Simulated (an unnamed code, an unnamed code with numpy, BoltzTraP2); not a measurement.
# LaN: deformation potentials from strained cells

Aim: how do the band edges of LaN move and split under small strains? The cell was relaxed beforehand at this level; its volume lies 10.1 % under that of the starting entry.

Program: the unnamed code. Level of theory: DFT LDA, scalar-relativistic, plane waves, PAW. Results are calculated unless marked as measured.

Most raw output is cut from this account.

## 1. The structure

Symmetry: P4/nmm, No. 129, tetragonal system. Conventional cell: a = 4.352 Å, b = 4.352 Å, c = 3.548 Å, α = 90.00°, β = 90.00°, γ = 90.00°. La has 4 N at 2.40 Å nearest. N has 4 La at 2.40 Å nearest. Farther neighbours and most contacts between anions are not listed.

Coordinates:

```
La N
1.0
     4.35163    0.00000    0.00000
     0.00000    4.35163    0.00000
     0.00000    0.00000    3.54794
La N
2 2
Direct
  0.50000 0.00000 0.28512
  0.00000 0.50000 0.71488
  0.50000 0.50000 0.00000
  0.00000 0.00000 0.00000
```

## 2. Tighter thresholds

The runs that follow take small differences, which need a base closer to rest than an ordinary relaxation gives.

Contents of input.yaml:

```yaml
crystal:
  lattice:
    - [4.351629472, 0.0, 0.0]
    - [0.0, 4.351629472, 0.0]
    - [0.0, 0.0, 3.5479390356]
  atoms:
    - { symbol: La, position: [0.5, 0.0, 0.2851189124] }
    - { symbol: La, position: [0.0, 0.5, 0.7148810876] }
    - { symbol: "N", position: [0.5, 0.5, 0.0] }
    - { symbol: "N", position: [0.0, 0.0, 0.0] }
kpoints:
  mp_grid: { grid: [6, 6, 8] }
hamiltonian:
  xc: lda
scf:
  occupations: { method: fixed }
output:
  forces: true
  stress: true
  eigenvalues: true
relax:
  adjacent_minimum: "off"
  f_tol: 0.001
  max_steps: 60
  cell: { stress_tol: 0.01 }
```

On the command line:

```bash
> dft run input.yaml --threads 2 --pin off --max-ram 5120MiB --backend cpu --events-out ev --progress --plain --runs-dir out
```

The job ended after 9.5 s (2 threads of Arm Neoverse V2, shared host; peak memory 0.37 GiB; 18 s of CPU time).

Little changed from the start: no atom moved by 0.005 Å and no cell edge by 0.1 %.

This step gave:

```yaml
free_energy: -12905.2757 eV
pressure: -1.13e-4 GPa
energy_per_atom: -3226.3189 eV
volume_per_atom: 16.79 Å³
vbm_k: 0.1667, 0.1667, 0
cbm_k: 0, 0, 0
gap_on_the_ground_state_mesh: 1.199 eV
direct_gap_on_the_ground_state_mesh: 1.461 eV
```

## 3. Curvature at the band edges

The curvature is taken from levels at small steps around each extremum, in 13 directions and at two step lengths.

Contents of input.yaml:

```yaml
crystal:
  lattice:
    - [4.3514820521, 0.0, 0.0]
    - [0.0, 4.3514820521, 0.0]
    - [0.0, 0.0, 3.5466922806]
  atoms:
    - { symbol: La, position: [0.5, 0.0, 0.2852284949] }
    - { symbol: La, position: [0.0, 0.5, 0.7147715051] }
    - { symbol: "N", position: [0.5, 0.5, 0.0] }
    - { symbol: "N", position: [0.0, 0.0, 0.0] }
kpoints:
  mp_grid: { grid: [6, 6, 8] }
hamiltonian:
  xc: lda
scf:
  occupations: { method: gaussian, width: 0.01 }
  n_extra_bands: 10
output:
  eigenvalues: true
  eigenstates:
    kpoints:
      - [0.0, 0.0, 0.0]
      - [0.005540479, 0.0, 0.0]
      - [0.0, 0.005540479, 0.0]
      - [0.0, 0.0, 0.004515789]
      - [0.00391771, 0.00391771, 0.0]
      - [0.00391771, -0.00391771, 0.0]
      - [0.00391771, 0.0, 0.003193145]
      - [0.00391771, 0.0, -0.003193145]
      [... 151 more points cut here ...]
checkpoint:
  read: start.run
  write: ck
  compress: false
  write_wavefunctions: false
  write_every: 100000
```

Run time: 6.3 s. Hardware: 2 threads; peak memory 0.38 GiB; 12 s of CPU time.

This step gave:

```
gap                             : 1.189 eV
least direct gap at the extrema : 1.461 eV
```

Principal masses from central differences at 0.008 and 0.03 1/Å; none where several bands meet, where no mass tensor could be fitted or where the gap at the point is too small for a parabola. Band extrema:

| band | point | k1 | k2 | k3 | valleys in the zone | degeneracy | E - E_VBM (eV) | direct gap there (eV) | m1 (m_e) | m2 (m_e) | m3 (m_e) | DOS mass of one valley (m_e) | conductivity mass (m_e) | non-parabolicity (1/eV) |
| --- | --- | --- | --- | --- | --- | --- | --- | --- | --- | --- | --- | --- | --- | --- |
| conduction | Γ | 0 | 0 | 0 | 1 | 1 | 1.189 | 1.461 | 0.417 | 0.417 | 1.74 | 0.672 | 0.559 | - |
| conduction | Γ-M 0.68 | 0.3403 | 0.3403 | 0 | 4 | 1 | 1.744 | 2.068 | 0.503 | 0.526 | 1.28 | 0.698 | 0.643 | - |
| valence | Γ-M 0.39 | 0.1926 | 0.1926 | 0 | 4 | 1 | 0 | 1.92 | 0.481 | 0.995 | 1.11 | 0.811 | 0.753 | - |

The refined gap is 1.189 eV, 11 meV under the value on the ground-state mesh, which misses an extremum. Spin–orbit coupling is left out, and with these heavy atoms it can move the edges and change the masses.

## 4. Strained cell: uniform, +0.5 %

Uniform scaling of the cell gives the volume potentials and the stiffness against it.

The cell differs from the one that the last finished run ended in (a 4.351 → 4.373 Å, b 4.351 → 4.373 Å, c 3.547 → 3.564 Å).

Contents of input.yaml:

```yaml
crystal:
  lattice:
    - [4.3732394623, 0.0, 0.0]
    - [0.0, 4.3732394623, 0.0]
    - [0.0, 0.0, 3.564425742]
  atoms:
    - { symbol: La, position: [0.5, 0.0, 0.2852284949] }
    - { symbol: La, position: [0.0, 0.5, 0.7147715051] }
    - { symbol: "N", position: [0.5, 0.5, 0.0] }
    - { symbol: "N", position: [0.0, 0.0, 0.0] }
kpoints:
  mp_grid: { grid: [6, 6, 6] }
hamiltonian:
  xc: lda
scf:
  occupations: { method: gaussian, width: 0.01 }
  n_extra_bands: 7
output:
  forces: true
  stress: true
  eigenvalues: true
  eigenstates:
    kpoints:
      - [0.0, 0.0, 0.0]
      - [-0.340260304, -0.340260304, 0.0]
      - [-0.340260304, 0.340260304, 0.0]
      - [-0.192647373, -0.192647373, 0.0]
      - [-0.192647373, 0.192647373, 0.0]
  write_potential: true
  volumetric_format: npy
relax:
  adjacent_minimum: "off"
  f_tol: 0.002
  max_steps: 30
```

Run time: 8.9 s. Hardware: 2 threads; peak memory 0.35 GiB; 17 s of CPU time.

Step by step:

| step | energy less that of the first step (eV) | largest force component (eV/Å) |
| --- | --- | --- |
| 1 | 0.0000 | 0.1696 |
| 2 | 0.0140 | 0.4657 |
| 3 | -0.0022 | 0.0003 |
| 4 | -0.0022 | 0.0004 |

Relaxation step 2 was tried and not accepted.

The run keeps the 16 symmetry operations that it works with, so distortions that break them were not tested.

The atoms that moved most (Å):

| atom | dx | dy | dz | length |
| --- | --- | --- | --- | --- |
| La2 | 0.000 | 0.000 | 0.013 | 0.013 |
| La1 | 0.000 | 0.000 | -0.013 | 0.013 |

The relaxed structure:

```xyz
4
Lattice="4.3732 0.0000 0.0000 0.0000 4.3732 0.0000 0.0000 0.0000 3.5644" Properties=species:S:1:pos:R:3 pbc="T T T"
La    2.1866    0.0000    1.0037
La    0.0000    2.1866    2.5607
N     2.1866    2.1866    0.0000
N     0.0000    0.0000    0.0000
```

A gap read on the k-mesh alone can miss the band edges.

From the run's Fermi level; bands 1 to 16 are filled. Levels at the listed points:

| k1 | k2 | k3 | band 14 (eV) | band 15 (eV) | band 16 (eV) | band 17 (eV) | band 18 (eV) | band 19 (eV) |
| --- | --- | --- | --- | --- | --- | --- | --- | --- |
| 0 | 0 | 0 | -1.771 | -0.8892 | -0.8892 | 0.6232 | 1.627 | 1.812 |
| -0.3403 | -0.3403 | 0 | -2.216 | -2.187 | -0.9203 | 1.127 | 1.65 | 2.364 |
| -0.3403 | 0.3403 | 0 | -2.216 | -2.187 | -0.9203 | 1.127 | 1.65 | 2.364 |
| -0.1926 | -0.1926 | 0 | -2.088 | -2.056 | -0.6113 | 1.332 | 1.74 | 1.91 |
| -0.1926 | 0.1926 | 0 | -2.088 | -2.056 | -0.6113 | 1.332 | 1.74 | 1.91 |

The pressure is -1.23 GPa.

## 5. Strained cell: uniform, -0.5 %

The same strain reversed: the difference of the two runs gives the linear term.

The cell differs from the one that the last finished run ended in (a 4.373 → 4.330 Å, b 4.373 → 4.330 Å, c 3.564 → 3.529 Å).

Changes to input.yaml since step 4:

```diff
@@ -2,5 +2,5 @@
   lattice:
-    - [4.3732394623, 0.0, 0.0]
-    - [0.0, 4.3732394623, 0.0]
-    - [0.0, 0.0, 3.564425742]
+    - [4.3297246418, 0.0, 0.0]
+    - [0.0, 4.3297246418, 0.0]
+    - [0.0, 0.0, 3.5289588192]
   atoms:
```

The job ended after 8.7 s (2 threads; peak memory 0.35 GiB; 17 s of CPU time).

Step by step:

| step | energy less that of the first step (eV) | largest force component (eV/Å) |
| --- | --- | --- |
| 1 | 0.0000 | 0.1790 |
| 2 | 0.0118 | 0.4348 |
| 3 | -0.0023 | 0.0011 |
| 4 | -0.0023 | 0.0011 |

Relaxation step 2 was tried and not accepted.

The run keeps the 16 symmetry operations that it works with, so distortions that break them were not tested.

The atoms that moved most (Å):

| atom | dx | dy | dz | length |
| --- | --- | --- | --- | --- |
| La1 | 0.000 | 0.000 | 0.013 | 0.013 |
| La2 | 0.000 | 0.000 | -0.013 | 0.013 |

The relaxed structure:

```
La N
1.0
     4.32972    0.00000    0.00000
     0.00000    4.32972    0.00000
     0.00000    0.00000    3.52896
La N
2 2
Direct
  0.50000 0.00000 0.28890
  0.00000 0.50000 0.71110
  0.50000 0.50000 0.00000
  0.00000 0.00000 0.00000
```

From the run's Fermi level; bands 1 to 16 are filled. Levels at the listed points:

| k1 | k2 | k3 | band 14 (eV) | band 15 (eV) | band 16 (eV) | band 17 (eV) | band 18 (eV) | band 19 (eV) |
| --- | --- | --- | --- | --- | --- | --- | --- | --- |
| 0 | 0 | 0 | -1.794 | -0.8325 | -0.8325 | 0.5744 | 1.786 | 1.874 |
| -0.3403 | -0.3403 | 0 | -2.222 | -2.214 | -0.9069 | 1.181 | 1.804 | 2.442 |
| -0.3403 | 0.3403 | 0 | -2.222 | -2.214 | -0.9069 | 1.181 | 1.804 | 2.442 |
| -0.1926 | -0.1926 | 0 | -2.109 | -2.028 | -0.5649 | 1.33 | 1.713 | 2.021 |
| -0.1926 | 0.1926 | 0 | -2.109 | -2.028 | -0.5649 | 1.33 | 1.713 | 2.021 |

The pressure is 1.31 GPa.

From the first step to the last the energy fell by 0.002 eV, and the largest move was 0.013 Å (La1 and 1 other atom alike).

## 6. Strained cell: along x, +0.5 %

A stretch along x gives the potentials and stresses for that axis.

The cell differs from the one that the last finished run ended in (a 4.330 → 4.373 Å, b 4.330 → 4.351 Å, c 3.529 → 3.547 Å).

Changes to input.yaml since step 5:

```diff
@@ -2,5 +2,5 @@
   lattice:
-    - [4.3297246418, 0.0, 0.0]
-    - [0.0, 4.3297246418, 0.0]
-    - [0.0, 0.0, 3.5289588192]
+    - [4.3732394623, 0.0, 0.0]
+    - [0.0, 4.3514820521, 0.0]
+    - [0.0, 0.0, 3.5466922806]
   atoms:
```

Wall time 16 s (2 threads); peak memory 0.38 GiB; 32 s of CPU time.

Relaxation path:

| step | energy less that of the first step (eV) | largest force component (eV/Å) |
| --- | --- | --- |
| 1 | 0.0000 | 0.0465 |
| 2 | 0.0005 | 0.1255 |
| 3 | -0.0005 | 0.0204 |
| 4 | -0.0007 | 0.0024 |
| 5 | -0.0007 | 0.0000 |

Relaxation step 2 was tried and not accepted.

Forces are held to the 8 operations that the run works with; a distortion that breaks them can't arise in this run.

The atoms that moved most (Å):

| atom | dx | dy | dz | length |
| --- | --- | --- | --- | --- |
| N3 | 0.000 | 0.000 | -0.013 | 0.013 |
| N4 | 0.000 | 0.000 | 0.013 | 0.013 |

Final coordinates:

```cif
data_structure
_symmetry_space_group_name_H-M 'P 1'
_symmetry_Int_Tables_number 1
_cell_length_a 4.3732
_cell_length_b 4.3515
_cell_length_c 3.5467
_cell_angle_alpha 90.000
_cell_angle_beta 90.000
_cell_angle_gamma 90.000
_cell_volume 67.49
loop_
_atom_site_label
_atom_site_type_symbol
_atom_site_fract_x
_atom_site_fract_y
_atom_site_fract_z
_atom_site_occupancy
La1 La 0.50000 0.00000 0.28422 1
La2 La 0.00000 0.50000 0.71578 1
N3 N 0.50000 0.50000 0.99625 1
N4 N 0.00000 0.00000 0.00375 1
```

From the run's Fermi level; bands 1 to 16 are filled. Levels at the listed points:

| k1 | k2 | k3 | band 14 (eV) | band 15 (eV) | band 16 (eV) | band 17 (eV) | band 18 (eV) | band 19 (eV) |
| --- | --- | --- | --- | --- | --- | --- | --- | --- |
| 0 | 0 | 0 | -1.757 | -0.8835 | -0.8454 | 0.601 | 1.713 | 1.817 |
| -0.3403 | -0.3403 | 0 | -2.231 | -2.163 | -0.9119 | 1.147 | 1.7 | 2.406 |
| -0.3403 | 0.3403 | 0 | -2.231 | -2.163 | -0.9119 | 1.147 | 1.7 | 2.406 |
| -0.1926 | -0.1926 | 0 | -2.079 | -2.036 | -0.5905 | 1.334 | 1.724 | 1.949 |
| -0.1926 | 0.1926 | 0 | -2.079 | -2.036 | -0.5905 | 1.334 | 1.724 | 1.949 |

## 7. Strained cell: along x, -0.5 %

The opposite sign, so that central differences cancel the even orders.

The cell differs from the one that the last finished run ended in (a 4.373 → 4.330 Å).

Changes to input.yaml since step 6:

```diff
@@ -2,3 +2,3 @@
   lattice:
-    - [4.3732394623, 0.0, 0.0]
+    - [4.3297246418, 0.0, 0.0]
     - [0.0, 4.3514820521, 0.0]
```

Elapsed: 14 s, on 2 threads; peak memory 0.38 GiB; 27 s of CPU time.

The steps of the relaxation:

| step | energy less that of the first step (eV) | largest force component (eV/Å) |
| --- | --- | --- |
| 1 | 0.0000 | 0.0506 |
| 2 | 0.0005 | 0.1257 |
| 3 | -0.0006 | 0.0210 |
| 4 | -0.0007 | 0.0007 |

Relaxation step 2 was tried and not accepted.

Forces are held to the 8 operations that the run works with; a distortion that breaks them can't arise in this run.

The atoms that moved most (Å):

| atom | dx | dy | dz | length |
| --- | --- | --- | --- | --- |
| N3 | 0.000 | 0.000 | 0.013 | 0.013 |
| N4 | 0.000 | 0.000 | -0.013 | 0.013 |

Final coordinates:

```cif
data_structure
_symmetry_space_group_name_H-M 'P 1'
_symmetry_Int_Tables_number 1
_cell_length_a 4.3297
_cell_length_b 4.3515
_cell_length_c 3.5467
_cell_angle_alpha 90.000
_cell_angle_beta 90.000
_cell_angle_gamma 90.000
_cell_volume 66.82
loop_
_atom_site_label
_atom_site_type_symbol
_atom_site_fract_x
_atom_site_fract_y
_atom_site_fract_z
_atom_site_occupancy
La1 La 0.50000 0.00000 0.28624 1
La2 La 0.00000 0.50000 0.71376 1
N3 N 0.50000 0.50000 0.00366 1
N4 N 0.00000 0.00000 0.99634 1
```

From the run's Fermi level; bands 1 to 16 are filled. Levels at the listed points:

| k1 | k2 | k3 | band 14 (eV) | band 15 (eV) | band 16 (eV) | band 17 (eV) | band 18 (eV) | band 19 (eV) |
| --- | --- | --- | --- | --- | --- | --- | --- | --- |
| 0 | 0 | 0 | -1.806 | -0.8782 | -0.8401 | 0.5989 | 1.775 | 1.8 |
| -0.3403 | -0.3403 | 0 | -2.255 | -2.189 | -0.9183 | 1.164 | 1.746 | 2.41 |
| -0.3403 | 0.3403 | 0 | -2.255 | -2.189 | -0.9183 | 1.164 | 1.746 | 2.41 |
| -0.1926 | -0.1926 | 0 | -2.117 | -2.049 | -0.5883 | 1.327 | 1.735 | 1.967 |
| -0.1926 | 0.1926 | 0 | -2.117 | -2.049 | -0.5883 | 1.327 | 1.735 | 1.967 |

## 8. Strained cell: along z, +0.5 %

A stretch along z gives the potentials and stresses for that axis.

The cell differs from the one that the last finished run ended in (a 4.330 → 4.351 Å, c 3.547 → 3.564 Å).

Changes to input.yaml since step 7:

```diff
@@ -2,5 +2,5 @@
   lattice:
-    - [4.3297246418, 0.0, 0.0]
+    - [4.3514820521, 0.0, 0.0]
     - [0.0, 4.3514820521, 0.0]
-    - [0.0, 0.0, 3.5466922806]
+    - [0.0, 0.0, 3.564425742]
   atoms:
```

It took 7 s on 2 threads; peak memory 0.36 GiB; 13 s of CPU time.

From the run's Fermi level; bands 1 to 16 are filled. Levels at the listed points:

| k1 | k2 | k3 | band 14 (eV) | band 15 (eV) | band 16 (eV) | band 17 (eV) | band 18 (eV) | band 19 (eV) |
| --- | --- | --- | --- | --- | --- | --- | --- | --- |
| 0 | 0 | 0 | -1.82 | -0.8844 | -0.8844 | 0.6218 | 1.715 | 1.77 |
| -0.3403 | -0.3403 | 0 | -2.233 | -2.221 | -0.9271 | 1.144 | 1.695 | 2.367 |
| -0.3403 | 0.3403 | 0 | -2.233 | -2.221 | -0.9271 | 1.144 | 1.695 | 2.367 |
| -0.1926 | -0.1926 | 0 | -2.126 | -2.069 | -0.6099 | 1.325 | 1.754 | 1.928 |
| -0.1926 | 0.1926 | 0 | -2.126 | -2.069 | -0.6099 | 1.325 | 1.754 | 1.928 |

## 9. Strained cell: along z, -0.5 %

The cell differs from the one that the last finished run ended in (c 3.564 → 3.529 Å).

Changes to input.yaml since step 8:

```diff
@@ -4,3 +4,3 @@
     - [0.0, 4.3514820521, 0.0]
-    - [0.0, 0.0, 3.564425742]
+    - [0.0, 0.0, 3.5289588192]
   atoms:
```

The job ended after 7.2 s (2 threads; peak memory 0.35 GiB; 14 s of CPU time).

From the run's Fermi level; bands 1 to 16 are filled. Levels at the listed points:

| k1 | k2 | k3 | band 14 (eV) | band 15 (eV) | band 16 (eV) | band 17 (eV) | band 18 (eV) | band 19 (eV) |
| --- | --- | --- | --- | --- | --- | --- | --- | --- |
| 0 | 0 | 0 | -1.744 | -0.8387 | -0.8387 | 0.5772 | 1.79 | 1.828 |
| -0.3403 | -0.3403 | 0 | -2.197 | -2.188 | -0.9008 | 1.164 | 1.756 | 2.432 |
| -0.3403 | 0.3403 | 0 | -2.197 | -2.188 | -0.9008 | 1.164 | 1.756 | 2.432 |
| -0.1926 | -0.1926 | 0 | -2.071 | -2.017 | -0.5679 | 1.336 | 1.705 | 2.001 |
| -0.1926 | 0.1926 | 0 | -2.071 | -2.017 | -0.5679 | 1.336 | 1.705 | 2.001 |

## 10. Deformation potentials

Levels of different cells share no zero. Differences between bands need none; single edges are taken against the potential at the nuclei.

This step: DFT LDA, scalar-relativistic, plane waves, PAW (unnamed code with numpy post-processing).

This step gave:

- conduction volume potential: 4.249 eV, from the electrostatic potential at the nuclei
- valence volume potential: 1.076 eV, from the electrostatic potential at the nuclei
- longitudinal constants: 113.6, 113.6, 94.2 GPa, along x, y and z of the run's Cartesian frame, ions relaxed
- modulus for uniform scaling (Voigt): 84.5 GPa
- bulk modulus: 66.3 GPa
- volume deformation potential of the gap: 3.173 eV, dE_gap/dlnV
- pressure coefficient of the gap: -84.9 meV/GPa

Central differences at +-0.005; hydro per unit volume strain; mean over a degenerate set; potential at the nuclei: smooth potential under a Gaussian of 0.2 Å, mean over atoms; neither reference gives absolute potentials. Deformation, by row:

| strain | band | point | kx (Å⁻¹) | ky (Å⁻¹) | kz (Å⁻¹) | dE/d(strain), from the electrostatic potential at the nuclei (eV) | the same from the deepest semicore band (eV) | lowest branch less the mean (eV) | highest branch less the mean (eV) |
| --- | --- | --- | --- | --- | --- | --- | --- | --- | --- |
| hydro | conduction | Γ | 0 | 0 | 0 | 4.249 | - | - | - |
| hydro | conduction | Γ-M 0.68 | -0.491 | -0.491 | 0 | 0.787 | - | - | - |
| hydro | valence | Γ-M 0.39 | -0.278 | -0.278 | 0 | 1.076 | - | - | - |
| xx | conduction | Γ | 0 | 0 | 0 | 2.108 | - | - | - |
| xx | conduction | Γ-M 0.68 | -0.491 | -0.491 | 0 | 0.125 | - | - | - |
| xx | valence | Γ-M 0.39 | -0.278 | -0.278 | 0 | 1.675 | - | - | - |
| zz | conduction | Γ | 0 | 0 | 0 | 8.513 | - | - | - |
| zz | conduction | Γ-M 0.68 | -0.491 | -0.491 | 0 | 2.118 | - | - | - |
| zz | valence | Γ-M 0.39 | -0.278 | -0.278 | 0 | -0.148 | - | - | - |

One per cent more volume, by uniform scaling, moves the gap of 1.19 eV by +32 meV.

## 11. Results

```
conduction volume potential             : 4.249 eV, from the electrostatic potential at the nuclei
valence volume potential                : 1.076 eV, from the electrostatic potential at the nuclei
longitudinal constants                  : 113.6, 113.6, 94.2 GPa, along x, y and z of the run's Cartesian frame, ions relaxed
modulus for uniform scaling (Voigt)     : 84.5 GPa
bulk modulus                            : 66.3 GPa
volume deformation potential of the gap : 3.173 eV, dE_gap/dlnV
pressure coefficient of the gap         : -84.9 meV/GPa
```

**Reading.** The gap changes by 3.17 eV per unit of uniform volume strain, and by -85 meV per GPa of hydrostatic pressure. Uniform shrinking of the cell narrows the gap. Pressure strains the axes unevenly, the soft one most, so the pressure coefficient follows from the strain along each axis and is not the volume potential over the bulk modulus. Differences between bands need no reference. Shifts of a single edge depend on the reference, and the one used here is not absolute. Spin–orbit coupling is left out, which can shift and split bands of the heavier elements. An elastic constant combination is negative: this structure is mechanically unstable. Below cubic symmetry pressure strains the axes unequally, so the pressure coefficient is built from the potentials along the axes and differs from −a/B.

[Launcher and loader lines and one remark on files are left out of these logs.]

[Logs are printed without paths, hosts, clocks, repeated set-up lines and the standing remarks that a program may print on its own settings, such as how far it seeks lower states.]

[Hosts, paths, dates, database ids (printed as entryN), source tags and the programs' standing remarks are cut or masked in the printed files.]
